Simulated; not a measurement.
**F_i (8-fold void) in LiF (Fm-3m), charge +1**

One charge state (+1) of a self-interstitial in LiF (Fm-3m), run in a cell of 54 host atoms with 1 F put in.

Method: plane-wave PAW DFT, PBEsol and HSE06; relaxation and single points of a defect supercell at fixed charge in a uniform background.

## Step 1: Set-up

The cell holds 55 atoms: 27 Li and 28 F. Cell: a = 8.499 Å, b = 8.499 Å, c = 8.499 Å, α = 60.0°, β = 60.0°, γ = 60.0°. It derives from LiF (space group Fm-3m). Nearest the centre at fractional (0.083, 0.750, 0.750): F55 at 0.00 Å, Li17 at 1.73 Å, F54 at 1.73 Å, F16 at 1.73 Å, F12 at 1.73 Å, Li5 at 1.73 Å, Li13 at 1.73 Å, Li35 at 1.73 Å. The cell carries charge +1.

As a file:

```xyz
55
Lattice="0.0000 6.0099 6.0099 6.0099 0.0000 6.0099 6.0099 6.0099 0.0000" Properties=species:S:1:pos:R:3 pbc="T T T"
Li    0.0000    0.0000    0.0000
F     2.0033    2.0033    2.0033
Li    2.0033    2.0033    0.0000
F     4.0066    4.0066    2.0033
Li    4.0066    4.0066    0.0000
F     6.0099    6.0099    2.0033
Li    2.0033    0.0000    2.0033
F     4.0066    2.0033    4.0066
Li    4.0066    2.0033    2.0033
F     6.0099    4.0066    4.0066
Li    6.0099    4.0066    2.0033
F     8.0132    6.0099    4.0066
Li    4.0066    0.0000    4.0066
F     6.0099    2.0033    6.0099
Li    6.0099    2.0033    4.0066
F     8.0132    4.0066    6.0099
Li    8.0132    4.0066    4.0066
F    10.0165    6.0099    6.0099
Li    0.0000    2.0033    2.0033
F     2.0033    4.0066    4.0066
Li    2.0033    4.0066    2.0033
F     4.0066    6.0099    4.0066
Li    4.0066    6.0099    2.0033
F     6.0099    8.0132    4.0066
Li    2.0033    2.0033    4.0066
F     4.0066    4.0066    6.0099
Li    4.0066    4.0066    4.0066
F     6.0099    6.0099    6.0099
Li    6.0099    6.0099    4.0066
F     8.0132    8.0132    6.0099
Li    4.0066    2.0033    6.0099
F     6.0099    4.0066    8.0132
Li    6.0099    4.0066    6.0099
F     8.0132    6.0099    8.0132
Li    8.0132    6.0099    6.0099
F    10.0165    8.0132    8.0132
Li    0.0000    4.0066    4.0066
F     2.0033    6.0099    6.0099
Li    2.0033    6.0099    4.0066
F     4.0066    8.0132    6.0099
Li    4.0066    8.0132    4.0066
F     6.0099   10.0165    6.0099
Li    2.0033    4.0066    6.0099
F     4.0066    6.0099    8.0132
Li    4.0066    6.0099    6.0099
F     6.0099    8.0132    8.0132
Li    6.0099    8.0132    6.0099
F     8.0132   10.0165    8.0132
Li    4.0066    4.0066    8.0132
F     6.0099    6.0099   10.0165
Li    6.0099    6.0099    8.0132
F     8.0132    8.0132   10.0165
Li    8.0132    8.0132    8.0132
F    10.0165   10.0165   10.0165
F     9.0148    5.0082    5.0082
```

Known beforehand: the electronic dielectric constant, 2.09, and the static one, 9.46, from a response run on this crystal (DFPT, PBEsol) at that run's own cell.

The cell's shortest repeat is 8.5 Å.

## Step 2: Geometry, PBEsol

Random displacements of about 0.05 Å break the site symmetry at the start, so that the relaxation can reach a distorted minimum if there is one. Forces are taken at one point at (¼, ¼, ¼). The cell holds 1 electron fewer than the neutral one, with a uniform background that keeps it neutral on the whole.

A first try with fixed occupations did not converge (100 cycles in all, 11 s). This run has a Fermi–Dirac width of 0.01 eV.

The input, qp1.relax_smeared/input.yaml:

```yaml
crystal:
  lattice:
    - [0.0, 2.00329385, 2.00329385]
    - [2.00329385, 0.0, 2.00329385]
    - [2.00329385, 2.00329385, 0.0]
  atoms:
    - { symbol: Li, position: [0.0, 0.0, 0.0] }
    - { symbol: F, position: [0.5, 0.5, 0.5] }
  supercell: [3, 3, 3]
  defects: [{ interstitial: { symbol: F, position: [0.083333, 0.75, 0.75] } }]
total_charge: 1
basis:
  ecutwfc: 420
  xc_grid: 2
hamiltonian:
  xc: pbesol
  pseudopotentials: { kind: paw, paw: { folder: soft_1 }, xc_functional: pbe }
kpoints:
  mp_grid: { grid: [1, 1, 1], shift: [0.25, 0.25, 0.25] }
scf:
  occupations: { method: fermi_dirac, width: 0.01 }
  max_iter: 100
output:
  forces: true
  charged_corrections:
    epsilon: 2.09
    static_epsilon: 9.46
    defect_position: [0.083333, 0.75, 0.75]
relax:
  f_tol: 0.02
  max_steps: 60
  random_displacement: { amplitude: 0.05, seed: 911 }
checkpoint:
  write: "../qp1.relax_smeared.run"
  compress: false
  write_wavefunctions: true
  write_every: 100000
```

On the command line:

```console
dft run input.yaml --threads 8 --pin off --max-ram 18841MiB --backend cpu --events-out ev --progress --plain --runs-dir out
```

Numbers of over 12 decimals in the logs are rounded to 6 here.

The program printed:

```text
[... repeated set-up lines and file paths are left out, and long positions are rounded to six places ...]
Engine: dft, aarch64-unknown-linux-gnu
Pseudopotentials: kind: paw
Pseudopotential: Li, paw, valence charge 3, recommended cutoff 420 eV (normal), soft_1/Li.paw
Pseudopotential: F, paw, valence charge 7, recommended cutoff 420 eV (normal), soft_1/F.paw
Functional definition: PBEsol
  exchange = pbesol_x
  correlation = pbesol_c
Crystal: 55 atoms, lattice volume = 434.138 Å³
Basis set: ecut = 420 eV, 8441 PW (Γ), exchange–correlation on 120×120×120 points (8 copies of the dense FFT grid, shifted against one another)
Bands: 193, of which v1, the nominal top of the filled ones, is band 138 counted from 1 (137 counted from 0)
Symmetry: 1 space group operations
k-points: 1
Non-local potential: Li, projectors of the file, l = 0: 3, l = 1: 2, l = 2: 1
Non-local potential: F, projectors of the file, l = 0: 2, l = 1: 2, l = 2: 1
PAW form: soft (Blöchl's): semilocal exchange-correlation on the pseudo side does not see the compensation charge
PAW frozen core: F, regenerated for the run's functional, and the local potential with it (the file was generated under x = pbe(κ = 0.804, μ = 0.219515), c = pbe(β = 0.066725))
PAW one-centre angular grid: Li, 110 points (default); XC on 64 Gauss nodes
PAW one-centre angular grid: F, 110 points (default); XC on 64 Gauss nodes
Initial density: superposition of atomic densities (chi_scale 0.1, normalization cell, long waves kept (reshape's long-wave potential 0.29 eV rms))
Initial wavefunctions: pseudopotential atomic-orbital guess
Functional: x = pbesol(κ = 0.804, μ = 0.123457), c = pbesol(β = 0.046)
SCF iter   1: F=—  HF=-27969.510496 eV  |F-HF|=—  |Δ(HF+E_count)|=         —  Δρ=7.73e-2  dr2=1.88e1  ethr=3.10e-3  ⟨swp⟩=6.0  Hψ=858  notcnv=0  defer=16
preconditioner: auto → Resta (q_TF=auto, 2.530 Å⁻¹)  ε∞=2.8  [insulator: Δε(μ)=0.298 eV  Ē_g=19.525 eV  σ=0.010 eV  W_gap=1.00  n_scr=112 (ndim 8)  ℏωp=26.6 eV  f_vac=0.000  D(μ)=0.00/eV (n_scr^D=0)  ε∞_Penn≈2.8]
SCF iter   2: F=—  HF=-27969.822724 eV  |F-HF|=—  |Δ(HF+E_count)|=   3.12e-1  Δρ=6.59e-2  dr2=1.17e1  ethr=3.10e-3  ⟨swp⟩=2.0  Hψ=343  notcnv=0  defer=45
SCF iter   3: F=—  HF=-27969.690669 eV  |F-HF|=—  |Δ(HF+E_count)|=   1.32e-1  Δρ=4.80e-2  dr2=5.30e0  ethr=3.10e-3  ⟨swp⟩=2.0  Hψ=234  notcnv=0  defer=45
SCF iter   4: F=—  HF=-27969.660881 eV  |F-HF|=—  |Δ(HF+E_count)|=   2.98e-2  Δρ=5.09e-2  dr2=5.70e0  ethr=1.92e-3  ⟨swp⟩=2.0  Hψ=231  notcnv=0  defer=45
SCF iter   5: F=—  HF=-27969.299282 eV  |F-HF|=—  |Δ(HF+E_count)|=   3.62e-1  Δρ=3.55e-2  dr2=2.11e0  ethr=1.92e-3  ⟨swp⟩=2.0  Hψ=223  notcnv=0  defer=45
SCF iter   6: F=—  HF=-27969.350386 eV  |F-HF|=—  |Δ(HF+E_count)|=   5.11e-2  Δρ=3.91e-2  dr2=2.96e0  ethr=7.66e-4  ⟨swp⟩=2.0  Hψ=269  notcnv=0  defer=45
SCF iter   7: F=—  HF=-27969.337120 eV  |F-HF|=—  |Δ(HF+E_count)|=   1.33e-2  Δρ=4.69e-2  dr2=4.26e0  ethr=7.66e-4  ⟨swp⟩=1.0  Hψ=222  notcnv=0  defer=45
SCF iter   8: F=—  HF=-27969.241085 eV  |F-HF|=—  |Δ(HF+E_count)|=   9.60e-2  Δρ=3.23e-2  dr2=1.89e0  ethr=7.66e-4  ⟨swp⟩=1.0  Hψ=148  notcnv=0  defer=45
SCF iter   9: F=—  HF=-27969.196887 eV  |F-HF|=—  |Δ(HF+E_count)|=   4.42e-2  Δρ=2.87e-2  dr2=1.62e0  ethr=6.85e-4  ⟨swp⟩=1.0  Hψ=148  notcnv=0  defer=45
SCF iter  10: F=—  HF=-27969.157923 eV  |F-HF|=—  |Δ(HF+E_count)|=   3.90e-2  Δρ=2.35e-2  dr2=1.27e0  ethr=5.88e-4  ⟨swp⟩=1.0  Hψ=222  notcnv=0  defer=45
SCF iter  11: F=—  HF=-27969.148543 eV  |F-HF|=—  |Δ(HF+E_count)|=   9.38e-3  Δρ=1.25e-2  dr2=3.13e-1  ethr=4.61e-4  ⟨swp⟩=1.0  Hψ=148  notcnv=0  defer=45
SCF iter  12: F=—  HF=-27969.156337 eV  |F-HF|=—  |Δ(HF+E_count)|=   7.79e-3  Δρ=2.11e-2  dr2=9.41e-1  ethr=1.13e-4  ⟨swp⟩=1.0  Hψ=148  notcnv=0  defer=45  recentre
SCF iter  13: F=—  HF=-27969.144246 eV  |F-HF|=—  |Δ(HF+E_count)|=   1.21e-2  Δρ=8.09e-3  dr2=1.56e-1  ethr=1.13e-4  ⟨swp⟩=1.0  Hψ=148  notcnv=0  defer=45
SCF iter  14: F=—  HF=-27969.143610 eV  |F-HF|=—  |Δ(HF+E_count)|=   6.36e-4  Δρ=6.86e-3  dr2=8.95e-2  ethr=5.65e-5  ⟨swp⟩=1.0  Hψ=148  notcnv=0  defer=45
SCF iter  15: F=—  HF=-27969.145613 eV  |F-HF|=—  |Δ(HF+E_count)|=   2.00e-3  Δρ=1.19e-2  dr2=3.00e-1  ethr=3.24e-5  ⟨swp⟩=1.0  Hψ=148  notcnv=0  defer=45  recentre
SCF iter  16: F=—  HF=-27969.142881 eV  |F-HF|=—  |Δ(HF+E_count)|=   2.73e-3  Δρ=5.70e-3  dr2=8.02e-2  ethr=3.24e-5  ⟨swp⟩=1.0  Hψ=148  notcnv=0  defer=45
SCF iter  17: F=—  HF=-27969.142449 eV  |F-HF|=—  |Δ(HF+E_count)|=   4.32e-4  Δρ=4.07e-3  dr2=4.07e-2  ethr=2.90e-5  ⟨swp⟩=1.0  Hψ=148  notcnv=0  defer=45
SCF iter  18: F=—  HF=-27969.142095 eV  |F-HF|=—  |Δ(HF+E_count)|=   3.55e-4  Δρ=1.07e-3  dr2=2.64e-3  ethr=1.47e-5  ⟨swp⟩=1.0  Hψ=148  notcnv=0  defer=45
SCF iter  19: F=—  HF=-27969.142673 eV  |F-HF|=—  |Δ(HF+E_count)|=   5.78e-4  Δρ=1.76e-3  dr2=7.04e-3  ethr=9.57e-7  ⟨swp⟩=1.0  Hψ=148  notcnv=0  defer=45
SCF iter  20: F=—  HF=-27969.142563 eV  |F-HF|=—  |Δ(HF+E_count)|=   1.10e-4  Δρ=8.27e-4  dr2=2.01e-3  ethr=9.57e-7  ⟨swp⟩=1.0  Hψ=148  notcnv=0  defer=45
SCF iter  21: F=—  HF=-27969.142548 eV  |F-HF|=—  |Δ(HF+E_count)|=   1.46e-5  Δρ=7.85e-4  dr2=1.54e-3  ethr=7.30e-7  ⟨swp⟩=1.0  Hψ=148  notcnv=0  defer=45
SCF iter  22: F=—  HF=-27969.142532 eV  |F-HF|=—  |Δ(HF+E_count)|=   1.62e-5  Δρ=3.36e-4  dr2=4.61e-4  ethr=5.59e-7  ⟨swp⟩=1.0  Hψ=148  notcnv=0  defer=45
SCF iter  23: F=—  HF=-27969.142523 eV  |F-HF|=—  |Δ(HF+E_count)|=   9.43e-6  Δρ=2.24e-4  dr2=2.02e-4  ethr=1.67e-7  ⟨swp⟩=1.0  Hψ=148  notcnv=0  defer=45
SCF iter  24: F=—  HF=-27969.142516 eV  |F-HF|=—  |Δ(HF+E_count)|=   6.48e-6  Δρ=1.12e-4  dr2=5.90e-5  ethr=7.32e-8  ⟨swp⟩=1.0  Hψ=148  notcnv=0  defer=45
SCF iter  25: F=—  HF=-27969.142516 eV  |F-HF|=—  |Δ(HF+E_count)|=   6.45e-7  Δρ=9.57e-5  dr2=4.57e-5  ethr=2.14e-8  ⟨swp⟩=1.0  Hψ=148  notcnv=0  defer=45
SCF iter  26: F=—  HF=-27969.142515 eV  |F-HF|=—  |Δ(HF+E_count)|=   7.47e-7  Δρ=8.22e-5  dr2=3.16e-5  ethr=1.66e-8  ⟨swp⟩=1.0  Hψ=148  notcnv=0  defer=45
SCF iter  27: F=-27969.142506 eV  HF=-27969.142514 eV  |F-HF|=8.05e-6  |Δ(HF+E_count)|=   8.43e-7  Δρ=4.13e-5  dr2=8.75e-6  ethr=3.62e-9  ⟨swp⟩=2.0  Hψ=457  notcnv=0
SCF 1 converged in 27 iterations: F = -27969.142506 eV  dr2 = 8.75e-6
  greatest PAW one-centre occupation: 1.000 electrons in one spin orbital (limit 2), on the Li atom at site 16 (counted from 0), in its partial waves of l = 0
relax step   1: F+E_penalty+E_count = -27969.14250599 eV  Δ(F+E_penalty+E_count) = +0.000e0 eV  max|allowed force component| = 3.518e0 eV/Å  Δτ_max = 0.0000 Å  (27 SCF iters, dr2 threshold 1.00e-5 eV, accepted)
[...]
relax step   9: F+E_penalty+E_count = -27974.78886558 eV  Δ(F+E_penalty+E_count) = -1.595e-3 eV  max|allowed force component| = 2.496e-2 eV/Å  Δτ_max = 0.0247 Å  (6 SCF iters, dr2 threshold 6.09e-7 eV, accepted)
relax step  10: F+E_penalty+E_count = -27974.78936478 eV  Δ(F+E_penalty+E_count) = -4.992e-4 eV  max|allowed force component| = 1.429e-2 eV/Å  Δτ_max = 0.0223 Å  (7 SCF iters, accepted)
relax step  11: F+E_penalty+E_count = -27974.78493764 eV  Δ(F+E_penalty+E_count) = +4.427e-3 eV  max|allowed force component| = 1.917e-1 eV/Å  Δτ_max = 0.1675 Å  (9 SCF iters, rejected (line search))
relax step  12: F+E_penalty+E_count = -27974.78985349 eV  Δ(F+E_penalty+E_count) = -4.887e-4 eV  max|allowed force component| = 1.514e-2 eV/Å  Δτ_max = 0.0264 Å  (9 SCF iters, accepted)
relax step  13: F+E_penalty+E_count = -27974.79048470 eV  Δ(F+E_penalty+E_count) = -6.312e-4 eV  max|allowed force component| = 2.525e-2 eV/Å  Δτ_max = 0.0554 Å  (8 SCF iters, accepted)
relax step  14: F+E_penalty+E_count = -27974.79034115 eV  Δ(F+E_penalty+E_count) = +1.435e-4 eV  max|allowed force component| = 8.892e-2 eV/Å  Δτ_max = 0.0782 Å  (7 SCF iters, dr2 threshold 6.38e-7 eV, rejected (line search))
relax step  15: F+E_penalty+E_count = -27974.79050421 eV  Δ(F+E_penalty+E_count) = -1.951e-5 eV  max|allowed force component| = 3.436e-2 eV/Å  Δτ_max = 0.0391 Å  (7 SCF iters, accepted)
relax step  16: F+E_penalty+E_count = -27974.79282378 eV  Δ(F+E_penalty+E_count) = -2.320e-3 eV  max|allowed force component| = 7.860e-3 eV/Å  Δτ_max = 0.0702 Å  (6 SCF iters, dr2 threshold 1.18e-6 eV, accepted)
relax step  17: F+E_penalty+E_count = -27974.79282413 eV  Δ(F+E_penalty+E_count) = -3.424e-7 eV  max|allowed force component| = 7.443e-3 eV/Å  Δτ_max = 0.0000 Å  (6 SCF iters, accepted)
relax step  18: F+E_penalty+E_count = -27974.79308827 eV  Δ(F+E_penalty+E_count) = -2.641e-4 eV  max|allowed force component| = 5.241e-2 eV/Å  Δτ_max = 0.1101 Å  (8 SCF iters, accepted)
relax step  19: F+E_penalty+E_count = -27974.75590555 eV  Δ(F+E_penalty+E_count) = +3.718e-2 eV  max|allowed force component| = 2.891e-1 eV/Å  Δτ_max = 0.1077 Å  (7 SCF iters, dr2 threshold 2.46e-6 eV, rejected (line search))
iter 1 solved again at ethr=3.16e-4 eV; its pass at ethr=3.10e-3 eV (dr2=8.72e-1 eV) is discarded
SCF iter   1: F=—  HF=-27974.896484 eV  |F-HF|=—  |Δ(HF+E_count)|=         —  Δρ=2.01e-2  dr2=8.72e-1  ethr=3.16e-4  ⟨swp⟩=1.0  Hψ=637  notcnv=0  defer=46
SCF iter   2: F=—  HF=-27974.812867 eV  |F-HF|=—  |Δ(HF+E_count)|=   8.36e-2  Δρ=8.37e-3  dr2=1.65e-1  ethr=3.16e-4  ⟨swp⟩=2.0  Hψ=231  notcnv=0  defer=46
SCF iter   3: F=—  HF=-27974.796827 eV  |F-HF|=—  |Δ(HF+E_count)|=   1.60e-2  Δρ=1.79e-3  dr2=8.60e-3  ethr=5.99e-5  ⟨swp⟩=2.0  Hψ=339  notcnv=0  defer=49
SCF iter   4: F=—  HF=-27974.794679 eV  |F-HF|=—  |Δ(HF+E_count)|=   2.15e-3  Δρ=3.51e-4  dr2=6.08e-4  ethr=3.12e-6  ⟨swp⟩=2.0  Hψ=261  notcnv=0  defer=49
SCF iter   5: F=—  HF=-27974.794557 eV  |F-HF|=—  |Δ(HF+E_count)|=   1.23e-4  Δρ=1.24e-4  dr2=5.48e-5  ethr=2.20e-7  ⟨swp⟩=2.0  Hψ=256  notcnv=0  defer=49
SCF iter   6: F=—  HF=-27974.794901 eV  |F-HF|=—  |Δ(HF+E_count)|=   3.45e-4  Δρ=2.56e-5  dr2=2.41e-6  ethr=1.99e-8  ⟨swp⟩=2.0  Hψ=213  notcnv=0  defer=49
SCF iter   7: F=—  HF=-27974.794901 eV  |F-HF|=—  |Δ(HF+E_count)|=   4.35e-7  Δρ=6.68e-6  dr2=2.28e-7  ethr=8.73e-10  ⟨swp⟩=2.0  Hψ=264  notcnv=0  defer=49
SCF iter   8: F=-27974.794901 eV  HF=-27974.794901 eV  |F-HF|=1.53e-8  |Δ(HF+E_count)|=   4.73e-8  Δρ=2.78e-6  dr2=2.19e-8  ethr=3.62e-11  ⟨swp⟩=3.0  Hψ=473  notcnv=0
SCF 20 converged in 8 iterations: F = -27974.794901 eV  dr2 = 2.19e-8
relax step  20: F+E_penalty+E_count = -27974.79490085 eV  Δ(F+E_penalty+E_count) = -1.813e-3 eV  max|allowed force component| = 7.526e-3 eV/Å  Δτ_max = 0.0359 Å  (8 SCF iters, accepted)
NSCF: frozen V_eff on 1 k-points
the band table was solved once a step of the walk had ended and its energy, with any forces and stress, was formed, with the checks that follow a solve (882 applications of the Hamiltonian). They found nothing against the state; [...]
SCF converged after 8 iterations
Free energy (F): -27974.794901 eV
Harris-Foulkes:  -27974.794901 eV  (|F-HF|=1.53e-8)
Internal energy: -27974.794901 eV  (E = F + TS)
E sigma→0 (E₀):  -27974.794901 eV
Fermi energy:    1.614151 eV
--- Per-component energies (eV) ---
  E_band       = -3163.258072
  E_kinetic    = 6010.044168
  E_local      = -17929.394512  (includes V_loc(G=0)·N_el)
  E_nonlocal   = 1926.847995
  E_hartree    = 6195.863740
  E_xc         = -2385.361625
  E_vxc        = -3081.397785  (∫ρ·V_xc dr)
  E_paw        = -6158.897182  (= ΣΔE_a)
  E_vpaw       = -2481.118087  (= ΣTr[D̂ρ^β])
  E_aug_tail   = 0.026918  (compensation charges beyond the density's cutoff)
  E_ewald      = -15635.112799
  E_core_change = 1.188395  (= ΣΔE_core)
  E_smearing   = -0.000000  (= −TS)
  E_closure    = -0.000000  (closes the sum)
  E_deformation_potential = 15.990046  (in the stress; not in F)
  Σ components = -27974.794901   (vs F -27974.794901, Δ=0.00e0)
--- Forces (eV/Å), atoms counted from 1 ---
  atom   1  Li    -0.00121762     0.00010716    -0.00053644
  atom   2  F     -0.00024934    -0.00033387     0.00037891
  [... 2 atoms left out ...]
  atom   5  Li     0.00154487     0.00031092    -0.00132283
  [... 6 atoms left out ...]
  atom  12  F     -0.00058902    -0.00752625     0.00666736
  atom  13  Li     0.00004417    -0.00162189     0.00064236
  [... 2 atoms left out ...]
  atom  16  F     -0.00016839     0.00082628    -0.00126441
  atom  17  Li    -0.00135434    -0.00016421    -0.00149956
  atom  18  F     -0.00050759     0.00005831     0.00053345
  [... 16 atoms left out ...]
  atom  35  Li    -0.00035936     0.00105330     0.00035346
  [... 12 atoms left out ...]
  atom  48  F     -0.00028939     0.00082812     0.00025124
  [... 5 atoms left out ...]
  atom  54  F      0.00104155    -0.00093935    -0.00042638
  atom  55  F      0.00050992     0.00032776     0.00108214
  max |Σ_I F_I| component: 1.93e-5 eV/Å
--- Charged-cell corrections in eV (Makov–Payne, q = +1.000 e, ε = 9.460) ---
  F (periodic)     = -27974.794901  (uncorrected; the corrections below are reported, never added to it)
  E_corr1          = +0.290309  (monopole, q²α_M/2εL)
  F Makov-Payne    = -27974.504591  (F + E_corr1; no measured alignment; for a localised charge, not one spread in a band: unchecked)
  no potential alignment in this run, which stands beside a crystal: run the host's input off dft write-host-input, and read the two finished runs by dft place-levels (neither reads a slab, a wire or a sheet, whose cell leaves a vacuum)
--- Band table (eV) ---
  k-point 0: bands = ["-39.1168", "-39.1093", "-39.0054", "-39.0041", [... 185 left out ...] "18.5620", "19.0330", "19.0932", "19.2984"]
--- Relaxed structure (20 steps of the walk, 17 accepted, 0 SCFs on fresh bases) ---
  F+E_penalty+E_count = -27974.79490085 eV   max|allowed force component| = 7.526e-3 eV/Å
  atoms:
    - { symbol: Li, position: [0.002023, -0.002010, -0.001247] }
    - { symbol: F, position: [0.166449, 0.167246, 0.167912] }
    [... 2 atoms left out ...]
    - { symbol: Li, position: [-0.006598, 0.008146, 0.673082] }
    [... 6 atoms left out ...]
    - { symbol: F, position: [0.166452, 0.453362, 0.881820] }
    - { symbol: Li, position: [-0.007391, 0.672840, 0.009981] }
    [... 2 atoms left out ...]
    - { symbol: F, position: [0.166466, 0.865889, 0.469253] }
    - { symbol: Li, position: [-0.046107, 0.668618, 0.665989] }
    - { symbol: F, position: [0.171417, 0.834602, 0.834981] }
    [... 16 atoms left out ...]
    - { symbol: Li, position: [0.378873, 0.669296, 0.666694] }
    [... 12 atoms left out ...]
    - { symbol: F, position: [0.828965, 0.497206, 0.837903] }
    [... 5 atoms left out ...]
    - { symbol: F, position: [0.827303, 0.834564, 0.834897] }
    - { symbol: F, position: [0.166475, 0.656745, 0.678361] }
```

The job ended after 41 s (8 threads of Arm Neoverse V2, shared host; peak memory 0.83 GiB).

Relaxation path:

```csv
step,energy less that of the first step (eV),largest force component (eV/Å)
1,0.0000,3.5178
2,-2.6912,1.7781
3,-4.0665,1.4916
4,-4.7865,1.4197
5,-5.1984,0.8463
6,-5.4364,0.5329
7,-5.6196,0.1288
8,-5.6448,0.0987
9,-5.6464,0.0250
10,-5.6469,0.0143
11,-5.6424,0.1917
12,-5.6473,0.0151
13,-5.6480,0.0253
14,-5.6478,0.0889
15,-5.6480,0.0344
16,-5.6503,0.0079
17,-5.6503,0.0074
18,-5.6506,0.0524
19,-5.6134,0.2891
20,-5.6524,0.0075
```

Relaxation steps 11, 14, 19 were tried and not accepted.

The atoms that moved most (Å, from the sites as typed, ahead of the random displacement, the mean shift of all atoms taken out):

```csv
atom,dx,dy,dz,length
F55,-0.984,0.060,-0.060,0.987
F12,0.018,0.281,-0.281,0.398
Li35,0.023,0.265,0.290,0.393
Li17,0.015,-0.290,-0.265,0.393
F16,0.018,-0.195,0.195,0.276
Li25,0.019,0.173,0.074,0.190
Li7,0.017,-0.074,-0.173,0.189
Li21,0.019,0.059,0.149,0.161
```

The largest force component ends at 0.0075 eV/Å, within the tolerance of 0.02 eV/Å. The energy fell by 5.65 eV, counted from the randomly displaced start.

Neighbours of F55 at the end:

```csv
atom,distance (Å)
F12,1.729
F16,1.777
Li17,1.812
Li35,1.812
Li29,2.482
Li13,2.483
F28,2.487
F54,2.487
F10,2.488
F18,2.488
```

(Continued in part 2 of 2.)

[Logs are printed without paths, hosts, clocks, repeated set-up lines and the standing remarks that a program may print on its own settings, such as how far it seeks lower states.]

[Hosts, paths, dates, database ids (printed as entryN), source tags and the programs' standing remarks are cut or masked in the printed files.]

[A defect's name tells the site on which it was built; relaxed atoms can leave that site.]

[For some hosts the program warned that the k-mesh of the response run may be too coarse for force constants and the static dielectric constant; such warnings are not shown here.]
